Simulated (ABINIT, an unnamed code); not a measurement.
# NaHO (P2_1/m): G0W0 with ABINIT, start to end

How does a plane-wave GW calculation on NaHO (P2_1/m) run from the first input to the gap?

Calculated with ABINIT 10.8.3; LDA and many-body steps on it, plane waves.

## 1. The starting structure

Symmetry: P2_1/m, No. 11, monoclinic system. Conventional cell: a = 3.378 Å, b = 3.372 Å, c = 5.607 Å, α = 90.00°, β = 106.10°, γ = 90.00°. Nearest to Na lie 5 O at 2.27 to 2.42 Å. Nearest to H lie 1 O at 0.97 Å. Nearest to O lie 1 H at 0.97 Å and 5 Na at 2.27 to 2.42 Å. Farther neighbours and most contacts between anions are not listed.

The cell and positions are those that the Materials Project relaxed with its own functionals (PBE, PBE+U or r2SCAN), kept fixed.

## 2. Ground state

This step: ABINIT 10.8.3; DFT, LDA, plane waves, norm-conserving pseudopotentials.

The ground-state density comes first.

run.abi

```
acell 3*1.0 Angstrom
rprim 
  3.377892849400 0.000000000000 0.000000000000
  0.000000000000 3.372063600000 0.000000000000
  -1.555168605400 0.000000000000 5.386956247000
ntypat 3
znucl 11 1 8
natom 6
typat 1 1 2 2 3 3
xred 
  0.667027160000 0.250000000000 0.818371550000
  0.332972840000 0.750000000000 0.181628450000
  0.959471820000 0.250000000000 0.419055050000
  0.040528180000 0.750000000000 0.580944950000
  0.146226840000 0.750000000000 0.759474810000
  0.853773160000 0.250000000000 0.240525190000
pp_dirpath "pseudos"
pseudos "Na.upf, H.upf, O.upf"
ecut 38
ngkpt 6 6 4
nshiftk 1
shiftk 0 0 0
kptopt 1
chksymbreak 0
nband 23
occopt 1
tolvrs 1e-10
nstep 60
prtwf 0
optforces 0
optstress 0
indata_prefix "in"
outdata_prefix "out"
tmpdata_prefix "tmp"
```

The run is started by

```
$ OMP_NUM_THREADS=1 mpirun -n 4 abinit run.abi > log
```

Numbers of over 12 decimals in the logs are rounded to 6 here.

Output:

```text
.Version 10.8.3 of ABINIT. v10.8.2 released Aug 2026.

 Symmetries : space group P2_1/m (# 11); Bravais mP (primitive monocl.)
================================================================================
 Values of the parameters that define the memory need of the present run
     intxc =       0    ionmov =       0      iscf =       7    lmnmax =       5
     lnmax =       5     mgfft =      60  mpssoang =       3    mqgrid =    3001
     natom =       6  nloc_mem =       1    nspden =       1   nspinor =       1
    nsppol =       1      nsym =       4    n1xccc =    2501    ntypat =       3
    occopt =       1   xclevel =       1
-    mband =          23        mffmem =           1         mkmem =          14
       mpw =        4658          nfft =       77760          nkpt =          56
================================================================================
  Rough estimation (10% accuracy) of disk space for files :
================================================================================

--------------------------------------------------------------------------------
------------- Echo of variables that govern the present computation ------------
--------------------------------------------------------------------------------
 -outvars: echo values of preprocessed input variables --------
            acell      1.8897261259E+00  1.8897261259E+00  1.8897261259E+00 Bohr

      chksymbreak           0
             ecut      3.80000000E+01 Hartree
-          fftalg         312

              ixc       -1012
              kpt      0.00000000E+00  0.00000000E+00  0.00000000E+00
                       1.66666667E-01  0.00000000E+00  0.00000000E+00
                       3.33333333E-01  0.00000000E+00  0.00000000E+00
                       5.00000000E-01  0.00000000E+00  0.00000000E+00
                       0.00000000E+00  1.66666667E-01  0.00000000E+00
                       1.66666667E-01  1.66666667E-01  0.00000000E+00
                       3.33333333E-01  1.66666667E-01  0.00000000E+00
                       5.00000000E-01  1.66666667E-01  0.00000000E+00
                       0.00000000E+00  3.33333333E-01  0.00000000E+00
   [... 39 further rows ...]
                       0.00000000E+00  3.33333333E-01  5.00000000E-01
                       1.66666667E-01  3.33333333E-01  5.00000000E-01
                       outvar_i_n : Printing only first  50 k-points.
         kptrlatt        6    0    0      0    6    0      0    0    4
          kptrlen      3.82336601E+01
P           mkmem          14
            natom           6
            nband          23
            ngfft          36      36      60
             nkpt          56
            nstep          60
             nsym           4
           ntypat           3
              occ      2.000000  2.000000  2.000000  2.000000  2.000000  2.000000
                       2.000000  2.000000  2.000000  2.000000  2.000000  2.000000
                       2.000000  2.000000  2.000000  2.000000  0.000000  0.000000
                       0.000000  0.000000  0.000000  0.000000  0.000000
        optforces           0
        optstress           0
            prtwf           0
            rprim      3.3778928494E+00  0.0000000000E+00  0.0000000000E+00
[...]
spgroup          11

           tolvrs      1.00000000E-10

             xred      6.6702716000E-01  2.5000000000E-01  8.1837155000E-01
[...]
znucl       11.00000    1.00000    8.00000

================================================================================

 chkinp: Checking input parameters for consistency.

================================================================================
== DATASET  1 ==================================================================
-   mpi_nproc: 4, omp_nthreads: 1 (-1 if OMP is not activated)

--- !DatasetInfo
iteration_state: {dtset: 1, }
dimensions: {natom: 6, nkpt: 56, mband: 23, nsppol: 1, nspinor: 1, nspden: 1, mpw: 4658, }
cutoff_energies: {ecut:  38.0, pawecutdg:  -1.0, }
electrons: {nelect:   3.20000000E+01, charge:   0.00000000E+00, occopt:   1.00000000E+00, tsmear:   1.00000000E-02, }

 Real(R)+Recip(G) space primitive vectors, cartesian coordinates (Bohr,Bohr^-1):
 R(1)=  6.3832924  0.0000000  0.0000000  G(1)=  0.1566590  0.0000000  0.0452261
 R(2)=  0.0000000  6.3722767  0.0000000  G(2)=  0.0000000  0.1569298  0.0000000
 R(3)= -2.9388427  0.0000000 10.1798720  G(3)=  0.0000000  0.0000000  0.0982331
 Unit cell volume ucvol=  4.1407754E+02 bohr^3
 Angles (23,13,12)=  9.00000000E+01  1.06102981E+02  9.00000000E+01 degrees

 getcut: wavevector=  0.0000  0.0000  0.0000  ngfft=  36  36  60
         ecut(hartree)=     38.000   => boxcut(ratio)=   2.03246

--- Pseudopotential description ------------------------------------------------
- Na Generated using ONCVPSP code by D. R. Hamann
- 11.00000   9.00000  180309                  znucl, zion, pspdat
12 -1012 1 -1 1968                            pspcod,pspxc,lmax,lloc,mmax
     nproj     2     2     0
  pspatm : epsatm=    9.37365322
         --- l  ekb(1:nproj) -->
[...]
pspatm: atomic psp has been read  and splines computed

- H Generated using ONCVPSP code by D. R. Hamann
-  1.00000   1.00000  180309                  znucl, zion, pspdat
12 -1012 1 -1 1180                            pspcod,pspxc,lmax,lloc,mmax
     nproj     2     1     0
  pspatm : epsatm=    0.35439867
         --- l  ekb(1:nproj) -->
[...]
1   -0.275071
 pspatm: atomic psp has been read  and splines computed

- O Generated using ONCVPSP code by D. R. Hamann
-  8.00000   6.00000  201201                  znucl, zion, pspdat
12 -1012 2 -1 926                             pspcod,pspxc,lmax,lloc,mmax
     nproj     2     2     1
  pspatm : epsatm=    6.27558587
         --- l  ekb(1:nproj) -->
[...]
2   -1.033686
 pspatm: atomic psp has been read  and splines computed

   1.02423282E+03                                ecore*ucvol(ha*bohr**3)
--------------------------------------------------------------------------------

_setup2: Arith. and geom. avg. npw (full set) are    4631.785    4631.773

================================================================================

--- !BeginCycle
iteration_state: {dtset: 1, }
solver: {iscf: 7, nstep: 60, nline: 4, wfoptalg: 0, }
tolerances: {tolvrs: 1.00E-10, }

     iter   Etot(hartree)      deltaE(h)  residm     vres2
 ETOT  1  -125.17198123617    -1.252E+02 1.007E-01 1.131E+03
 ETOT  2  -125.13438593909     3.760E-02 1.882E-02 1.025E+03
 ETOT  3  -125.51813605993    -3.838E-01 1.278E-02 5.320E+01
 ETOT  4  -125.52814443555    -1.001E-02 1.603E-03 2.670E+00
 ETOT  5  -125.52885792974    -7.135E-04 8.769E-04 2.493E-01
 ETOT  6  -125.52887628478    -1.836E-05 5.914E-04 5.532E-02
 ETOT  7  -125.52888448411    -8.199E-06 2.987E-04 1.132E-03
 ETOT  8  -125.52888467844    -1.943E-07 1.524E-04 5.691E-06
 ETOT  9  -125.52888468041    -1.968E-09 2.281E-04 3.553E-07
 ETOT 10  -125.52888468046    -5.394E-11 1.091E-04 3.186E-09
 ETOT 11  -125.52888468046     1.450E-12 2.226E-04 2.064E-10
 ETOT 12  -125.52888468046    -6.537E-13 6.816E-05 2.511E-12

 At SCF step   12       vres2   =  2.51E-12 < tolvrs=  1.00E-10 =>converged.

--- !ResultsGS
iteration_state: {dtset: 1, }
comment   : Summary of ground state results
lattice_vectors:
- [  6.3832924,   0.0000000,   0.0000000, ]
- [  0.0000000,   6.3722767,   0.0000000, ]
- [ -2.9388427,   0.0000000,  10.1798720, ]
lattice_lengths: [   6.38329,    6.37228,   10.59559, ]
lattice_angles: [ 90.000, 106.103,  90.000, ] # degrees, (23, 13, 12)
lattice_volume:   4.1407754E+02
convergence: {deltae: -6.537E-13, res2:  2.511E-12, residm:  6.816E-05, diffor:  0.000E+00, }
etotal    :  -1.25528885E+02
entropy   :   0.00000000E+00
fermie    :  -1.30759379E-02
cartesian_stress_tensor: null
pressure_GPa: null
xred      :
- [  6.6703E-01,   2.5000E-01,   8.1837E-01, Na]
- [  3.3297E-01,   7.5000E-01,   1.8163E-01, Na]
- [  9.5947E-01,   2.5000E-01,   4.1906E-01,  H]
- [  4.0528E-02,   7.5000E-01,   5.8094E-01,  H]
- [  1.4623E-01,   7.5000E-01,   7.5947E-01,  O]
- [  8.5377E-01,   2.5000E-01,   2.4053E-01,  O]
cartesian_forces: null
force_length_stats: {min: null, max: null, mean: null, }

 Integrated electronic density in atomic spheres:
 ------------------------------------------------
 Atom  Sphere_radius  Integrated_density
[...]
================================================================================

 ----iterations are completed or convergence reached----

 Mean square residual over all n,k,spin=   14.767E-08; max=  68.160E-06
 reduced coordinates (array xred) for    6 atoms
[...]
0.332972840000      0.750000000000      0.181628450000
       0.959471820000      0.250000000000      0.419055050000
       0.040528180000      0.750000000000      0.580944950000
       0.146226840000      0.750000000000      0.759474810000
       0.853773160000      0.250000000000      0.240525190000
 rms dE/dt=  0.0000E+00; max dE/dt=  0.0000E+00; dE/dt below (all hartree)
    1       0.000000000000      0.000000000000      0.000000000000
    2       0.000000000000      0.000000000000      0.000000000000
    3       0.000000000000      0.000000000000      0.000000000000
    4       0.000000000000      0.000000000000      0.000000000000
    5       0.000000000000      0.000000000000      0.000000000000
    6       0.000000000000      0.000000000000      0.000000000000

 cartesian coordinates (angstrom) at end:
    1      0.980441     0.843016     4.408532
    2      0.842284     2.529048     0.978425
    3      2.589292     0.843016     2.257431
    4     -0.766567     2.529048     3.129525
    5     -0.687173     2.529048     4.091258
    6      2.509897     0.843016     1.295699
 length scales=  1.889726125908  1.889726125908  1.889726125908 bohr
              =  1.000000000000  1.000000000000  1.000000000000 angstroms
 prteigrs : about to open file out_EIG
 Fermi (or HOMO) energy (hartree) =  -0.01308   Average Vxc (hartree)=  -0.34930
 Eigenvalues (hartree) for nkpt=  56  k points:
 kpt#   1, nband= 23, wtk=  0.00694, kpt=  0.0000  0.0000  0.0000 (reduced coord)
  -1.78820   -1.78750   -0.78296   -0.77995   -0.77745   -0.77732   -0.77542   -0.77516
  -0.64363   -0.62002   -0.21242   -0.14578   -0.03226   -0.02308   -0.02082   -0.01308
   0.09471    0.30014    0.31033    0.38618    0.40463    0.50085    0.51469
 prteigrs : prtvol=0 or 1, do not print more k-points.

--- !EnergyTerms
iteration_state     : {dtset: 1, }
comment             : Components of total free energy in Hartree
kinetic             :  7.89324498503526E+01
hartree             :  4.42208235785780E+01
xc                  : -2.23755171291516E+01
Ewald energy        : -6.92078305494313E+01
psp_core            :  2.47352901905447E+00
local_psp           : -1.24247057125744E+02
non_local_psp       : -3.53252823241178E+01
total_energy        : -1.25528884680459E+02
total_energy_eV     : -3.41581496606719E+03
band_energy         : -2.00731893249287E+01

== END DATASET(S) ==============================================================
================================================================================

 -outvars: echo values of variables after computation  --------
           etotal     -1.2552888468E+02
            nband          23
             nkpt          56
          spgroup          11
 [... the other variables as echoed above ...]

 Calculation completed.
```

Elapsed: 55 s, on 4 MPI ranks of Arm Neoverse V1, shared host; peak memory 0.38 GiB; 3.7 min of CPU time.

Numbers from this step:

| Property | Result |
| --- | --- |
| total energy | -3415.8150 eV |
| gap | 2.933 eV |
| k of the valence top | 0, 0, 0 |
| k of the conduction bottom | 0, 0, 0 |
| least direct gap | 2.933 eV |

The gap is direct, at Γ.

[end of part 1 of 3]

[Paths, hosts, dates, memory and timing lines, banners, echoed tables and standing remarks are left out of the program output.]

[Logs are printed without paths, hosts, clocks, repeated set-up lines and the standing remarks that a program may print on its own settings, such as how far it seeks lower states.]

[Runs of the session that timed out or met a known fault of the program may be left out.]

[Hosts, paths, dates, database ids (printed as entryN), source tags and the programs' standing remarks are cut or masked in the printed files.]

[G0W0 gaps are taken among the corrected bands and points alone; a level outside them can change the order at an edge.]

[Where the unnamed code stands beside ABINIT at settings called matched, ABINIT's density can come from a denser mesh and the files from another edition; pairs whose starting gaps differed by over 0.03 eV were left out, so agreement reads better than it is.]
